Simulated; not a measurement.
# Li_Ba in BaLiF3 (Pm-3m), charge 0, part 2 of 2

Aim: the structure, spin and electronic states of Li_Ba in BaLiF3 (Pm-3m) with charge 0. The model is a cell of 80 host atoms with 1 Ba taken out and 1 Li put in.

Plane-wave PAW DFT, PBEsol; relaxation and single points of a defect supercell.

So far. Step 2 (Relaxing the atoms, PBEsol): After 100 cycles the residual stands at 0.19, against 0.050 at cycle 51 and a least value of 0.0019. The cap of 100 cycles in the input ended the loop.

## (4) Levels and charges at this geometry

The relaxed structure is kept and the sampling changed to a 2×2×2 shifted mesh. This run also reports how far each state near the gap is spread, and the spin density at the nuclei.

The sampling is now a 2×2×2 shifted mesh.

Contents of q0_M1.point/input.yaml:

```yaml
crystal:
  checkpoint: "../q0_M1.relax_smeared.run"
  host: checkpoint
basis:
  ecutwfc: 420
  xc_grid: 2
hamiltonian:
  xc: pbesol
kpoints:
  mp_grid: { grid: [2, 2, 2], shift: [0.5, 0.5, 0.5] }
magnetization:
  spin_polarized: true
  initial_magnetization: 1
  spin_locking: { lock_magnetization: hard }
scf:
  occupations: { method: fermi_dirac, width: 0.01 }
  max_iter: 100
output:
  forces: true
  eigenvalues: true
  charged_corrections:
    epsilon: 2.69
    static_epsilon: 15.66
    defect_position: [0.5, 0.5, 0.5]
  eigenstates: { localisation: true }
  populations: true
  efg: {}
  band_densities: [{ bands: [v1, v1] }, { bands: [c1, c1] }]
  write_density: true
  write_potential: true
  volumetric_format: npy
checkpoint:
  read: "../q0_M1.relax_smeared.run"
  write: "../q0_M1.point.run"
  compress: false
  write_wavefunctions: false
  write_every: 100000
```

Command:

```
dft run input.yaml --threads 4 --pin off --max-ram 7536MiB --backend cpu --events-out ev --progress --plain --runs-dir out
```

It took 5.9 min on 4 threads of Arm Neoverse V1, shared host; peak memory 6.5 GiB; 23 min of CPU time.

Under PBEsol at a 2×2×2 shifted mesh the largest force component on this structure is 0.03 eV/Å.

States next to the filling edge at the first k-point, on the run's own zero (eigenstates.tsv). The participation number counts the atoms that a state is spread over, of 80; bands count from 0.

```
spin  band  energy (eV)  occupation  participation  largest share on  share
down   261        4.475        1.00           37.0               F75   0.05
down   262        4.484        1.00           36.7                F5   0.05
down   263        4.486        1.00           36.2               F69   0.05
down   264        4.509        1.00           31.4               F58   0.08
down   265        4.521        1.00           36.9                F5   0.06
down   266        4.533        0.99           30.9               F77   0.06
down   267        4.600        0.13           44.7               F76   0.03
down   268        4.601        0.13           44.1               F80   0.03
down   269       11.606        0.00           42.0               Ba2   0.04
down   270       11.607        0.00           42.0              Ba72   0.04
down   271       12.482        0.00           11.2              Li71   0.26
  up   263        4.449        1.00           39.1               F46   0.05
  up   264        4.464        1.00           32.2               F58   0.08
  up   265        4.475        1.00           40.3               F76   0.05
  up   266        4.487        1.00           32.3               F79   0.06
  up   267        4.553        1.00           47.4               F78   0.03
  up   268        4.553        1.00           47.3               F46   0.03
  up   269       11.606        0.00           42.0               Ba2   0.04
  up   270       11.607        0.00           42.0              Ba72   0.04
  up   271       12.477        0.00           11.2              Li71   0.26
  up   272       12.712        0.00           36.5              Ba32   0.06
  up   273       12.723        0.00           38.4              Ba41   0.06
```

Löwdin populations of the atoms near the centre, and their excess over far atoms of the same element, which can also hold differences between inequivalent host sites (the log counts sites from 0):

```
atom  distance from the centre (Å)  electrons  excess
Li71                          1.12      2.204  -0.100
 F38                          2.70      7.742   0.010
 F40                          2.70      7.742   0.010
 F36                          2.70      7.741   0.009
 F77                          2.89      7.725  -0.006
 F79                          2.89      7.725  -0.007
 F55                          2.89      7.728  -0.004
 F67                          2.89      7.726  -0.006
```

The atoms' spheres hold 0.97 of the 1 μB, none over 0.03 μB.

Isotropic hyperfine couplings from the contact spin densities (Fermi contact term with core polarisation, no dipolar part), the largest:

```
atom  isotope  distance from the centre (Å)  contact spin density (e/Å³)  A (MHz)
 F79      19F                          2.89                      0.00613      3.8
 F76      19F                          2.95                      0.00612      3.8
 F77      19F                          2.89                      0.00611      3.8
 F67      19F                          2.89                      0.00607      3.8
 F59      19F                          2.89                      0.00605      3.8
Ba61    137Ba                          5.60                      -0.0449     -3.3
Ba51    137Ba                          5.60                      -0.0449     -3.3
 F45      19F                          4.86                      0.00532      3.3
Ba62    137Ba                          3.84                      -0.0444     -3.3
Ba52    137Ba                          3.84                      -0.0444     -3.3
```

Spin density in the ac plane at fractional y = 0.500, through the centre, with atoms of Ba and F and Li within 0.45 Å of it.

Ten even steps from '0' (0.000 e/Å³) to '9' (0.051 e/Å³), each cell a mean:
```
0000000164000000000000045100000
0000000001000000000000001000000
0000000000000000000000000000000
0000000000000000000000000000000
0000000000000034000000320000001
2000000100000029500000482000002
2100000010000002720000056100000
0000000000000000000000001000000
0000000000000000000000000000000
0000000000000000000000000000000
0000000000000000000000220000000
0000000210000000000000494000000
0000000011000000000000028400000
0000000000000000000000001100000
0000000000000000000000000000000
0000000000000000000000000000000
0000001100000011000000100000013
6100002641000039200000362000018
5710000143000005820000047200000
0100000000000000210000001100000
0000000000000000000000000000000
0000000000000000000000000000000
0000002100000000000000210000000
0000003730000000000000371000000
```
Columns run along a (11.2 Å), rows up along c (11.2 Å). Atoms in or near the plane, at fractional coordinates: Ba at (0.00, 0.00), F at (0.25, 0.00), F at (0.00, 0.25), F at (0.25, 0.25), Ba at (0.00, 0.50), F at (0.26, 0.50), F at (0.00, 0.75), F at (0.26, 0.74), Ba at (0.50, 0.00), F at (0.75, 0.00), F at (0.50, 0.24), F at (0.76, 0.24), Li at (0.38, 0.54), F at (0.76, 0.50) and more.

Valence density in the ac plane at fractional y = 0.500, through the centre, with atoms of Ba and F and Li within 0.45 Å of it. It is the smooth field of the valence electrons, not physical close to the nuclei.

Ten steps, logarithmic in the rise over the least value, from '_' (0 e/Å³) to '@' (12 e/Å³), each cell a mean:
```
====++==::::++%%@@##==::::==++====++++--..--**@@@@**--..--==++
++++++==::..::==++++--....::--++++++==--....::==++++::....::==
--------::........::..........::------::........::::........::
::........::::::....__....--==--::......::----::....__..::----
**--......--++**++--....::==##%%**--....::++####==::....--++##
@@##==....--**@@@@**--....==%%@@@@**::..::++%%@@%%==....--**@@
@@%%++::....==%%@@%%++::..::==##%%##==....--**%%%%**--....--##
++++==::..__::==****==::..__..--====--..__..::==++==::......--
::::::..........::::::..________........__......::::....::::::
--::......::----::....----..____________..::--::......::======
++==--....--**##**==::++**==____________..==**##++::..--==++++
--++==--..--**@@@@##--::----____________..==##@@@@**::::==++==
====++==::..==##@@%%++::..________________::++%%@@##==::--==++
++++++==::....--++++==::..__________________..==++++--....::==
--------::........::::....____________________....::........::
::........::----::..__....::::::..______....::::..____..::----
**==......==**##**--....::==****==..____..--++++==::....--++##
@@##==....--##@@@@**--..::++%%@@%%++::__..==##@@%%++::..--**@@
@@%%++::..::==%%@@##==....--**@@@@##--....::**@@@@##--....--##
++++==::..__..--++++--::....::++**++--..__..::++****==::....--
::::::............::......::::::::::::..........::--::::::::::
--::......::--::......::--======--::......::--::......::======
++==--..::==**##++--..::==++++++++==::..::++##**==::..--==++++
--++==--::==##@@@@**::..--++==--==++==::::++%%@@%%==::::==++==
```
Columns run along a (11.2 Å), rows up along c (11.2 Å). Atoms in or near the plane, at fractional coordinates: Ba at (0.00, 0.00), F at (0.25, 0.00), F at (0.00, 0.25), F at (0.25, 0.25), Ba at (0.00, 0.50), F at (0.26, 0.50), F at (0.00, 0.75), F at (0.26, 0.74), Ba at (0.50, 0.00), F at (0.75, 0.00), F at (0.50, 0.24), F at (0.76, 0.24), Li at (0.38, 0.54), F at (0.76, 0.50) and more.

Electrostatic potential energy in the ac plane at fractional y = 0.500, through the centre, with atoms of Ba and F and Li within 0.45 Å of it. With pseudopotentials it is smooth inside the atoms' cores, unlike the true potential.

Ten even steps from '_' (-36 eV) to '@' (13 eV), each cell a mean:
```
____..++%%@@##::__::%%@@%%++::____..--##@@@@++..__++@@@@##--..
::..::++%%@@@@%%##**@@@@@@%%**--::::--**%%@@@@##**##@@@@%%##==
##****##%%@@@@@@@@@@@@@@@@@@@@##******##%%@@@@@@@@@@@@@@@@@@%%
@@@@%%%%@@@@@@@@@@@@@@@@@@@@%%@@@@%%%%@@@@@@@@@@@@@@@@@@@@@@@@
++%%@@@@@@@@**++##@@@@@@@@##--::**@@@@@@@@##--==%%@@@@@@@@**--
__--%%@@@@@@==____==@@@@@@%%::____++@@@@@@**..__::##@@@@@@++__
__..**@@@@@@%%::__..##@@@@@@%%--..==@@@@@@@@++..__++@@@@@@@@==
##**%%@@@@@@@@%%**++%%@@@@@@@@@@%%%%@@@@@@@@@@%%**%%@@@@@@@@@@
@@@@@@@@@@@@@@@@@@@@%%%%@@@@@@@@@@@@@@@@@@@@@@@@@@@@@@%%%%%%%%
**##@@@@@@@@@@@@@@@@##++**%%@@@@@@@@@@@@@@@@@@@@@@@@%%##++====
..--##%%@@@@++--++%%%%++--++%%@@@@@@@@@@@@%%====##@@@@##--....
____--##@@@@==____--%%##**++##%%@@@@@@@@@@%%::____++@@%%==..__
____..++%%@@%%==....##@@@@%%%%%%@@@@@@@@@@@@##::__::%%@@##--..
::..::++%%@@@@@@##**%%@@@@@@@@@@@@@@@@@@@@@@@@%%**##@@@@@@##==
##****##%%@@@@@@@@@@@@@@@@@@@@@@@@@@@@@@@@@@@@@@@@@@@@@@@@@@%%
@@@@%%%%@@@@@@@@@@@@@@@@@@@@@@@@@@@@@@@@@@@@@@@@@@@@@@@@@@@@@@
++%%@@@@@@%%==--**@@@@@@@@%%++**%%@@@@@@@@@@****%%@@@@@@@@**--
__--%%@@@@@@--____++@@@@@@##..__::##@@@@@@%%::__::##@@@@@@++__
__..**@@@@@@%%--__::%%@@@@@@++____--@@@@@@@@++..__::@@@@@@@@==
##**%%@@@@@@@@@@####@@@@@@@@@@##++**@@@@@@@@@@##==++@@@@@@@@@@
@@@@@@@@@@@@@@@@@@@@@@@@%%%%%%%%@@@@@@@@@@@@@@@@@@@@@@%%%%%%%%
**%%@@@@@@@@@@@@@@@@@@%%**====++##%%@@@@@@@@@@@@@@@@@@##++====
..==##%%@@@@====**@@@@%%++::....::++%%@@@@##==++%%@@%%##--....
__..--##@@%%::____++@@%%**::______::++%%@@**..__::%%@@##==..__
```
Columns run along a (11.2 Å; values clipped at the 3rd and 97th percentile), rows up along c (11.2 Å). Atoms in or near the plane, at fractional coordinates: Ba at (0.00, 0.00), F at (0.25, 0.00), F at (0.00, 0.25), F at (0.25, 0.25), Ba at (0.00, 0.50), F at (0.26, 0.50), F at (0.00, 0.75), F at (0.26, 0.74), Ba at (0.50, 0.00), F at (0.75, 0.00), F at (0.50, 0.24), F at (0.76, 0.24), Li at (0.38, 0.54), F at (0.76, 0.50) and more.

From the caveats of place-levels on the PBEsol run of this state at a 2×2×2 shifted mesh, each cut to its opening words:

- charge 0 (1 μB): its alignment with the host at atomic sites is doubtful: the mean over the far sites moves by +0.0550 eV from their farther parts to their nearer, more than [...]
- charge 0 (1 μB): its displacements don't fall off away from the defect: farther atoms stand 0.019 Å off the host's places

## (5) Outcome

```json
{
 "charge": "0",
 "total moment": "1.00 μB, locked in the input",
 "energy gained in the first finished relaxation of this state as set up": "1.11 eV, from the randomly displaced start",
 "largest displacement from the ideal sites": "1.12 Å",
 "neighbours of Li71": "F 1.90, F 1.90, F 1.90, Li 2.40, F 3.10, F 3.10, F 3.10, F 3.10, F 3.10, F 3.11 Å",
 "move of Li71 off its site": "1.12 Å",
 "states at the filling edge": "filled in part"
}
```

In words: At charge 0 the cell relaxes by 1.11 eV from its start (a figure that depends in part on that start) in its first finished relaxation; after the last one (PBEsol) atoms stand up to 1.12 Å from the ideal sites. place-levels (PBEsol) holds charge 0 at 1 μB, and puts (0/−1) at 0.28 eV above the valence top, with a gap of 6.62 eV. The energy fell by 1.108 eV from the randomly displaced start; against the sites as typed, Li71 ends farthest off, by 1.12 Å, once the mean shift is taken out. Li71 ends 1.12 Å from where it was put, so the defect's name tells the start alone. Under PBEsol at a 2×2×2 shifted mesh, some levels at the filling edge are filled in part, under a smearing of 0.01 eV. Under PBEsol the spin or a carrier reads as spread out; as far as it is, those hyperfine couplings shrink as the cell grows and aren't those of a centre alone. Fixed occupations did not converge here, and a width of 0.01 eV did. What this leaves open: PBEsol makes the gap too small and tends to spread out bound carriers; spin–orbit coupling, which can matter with heavy atoms, is left out.

[Logs are printed without paths, hosts, clocks, repeated set-up lines and the standing remarks that a program may print on its own settings, such as how far it seeks lower states.]

[Hosts, paths, dates, database ids (printed as entryN), source tags and the programs' standing remarks are cut or masked in the printed files.]

[A defect's name tells the site on which it was built; relaxed atoms can leave that site.]

[For some hosts the program warned that the k-mesh of the response run may be too coarse for force constants and the static dielectric constant; such warnings are not shown here.]
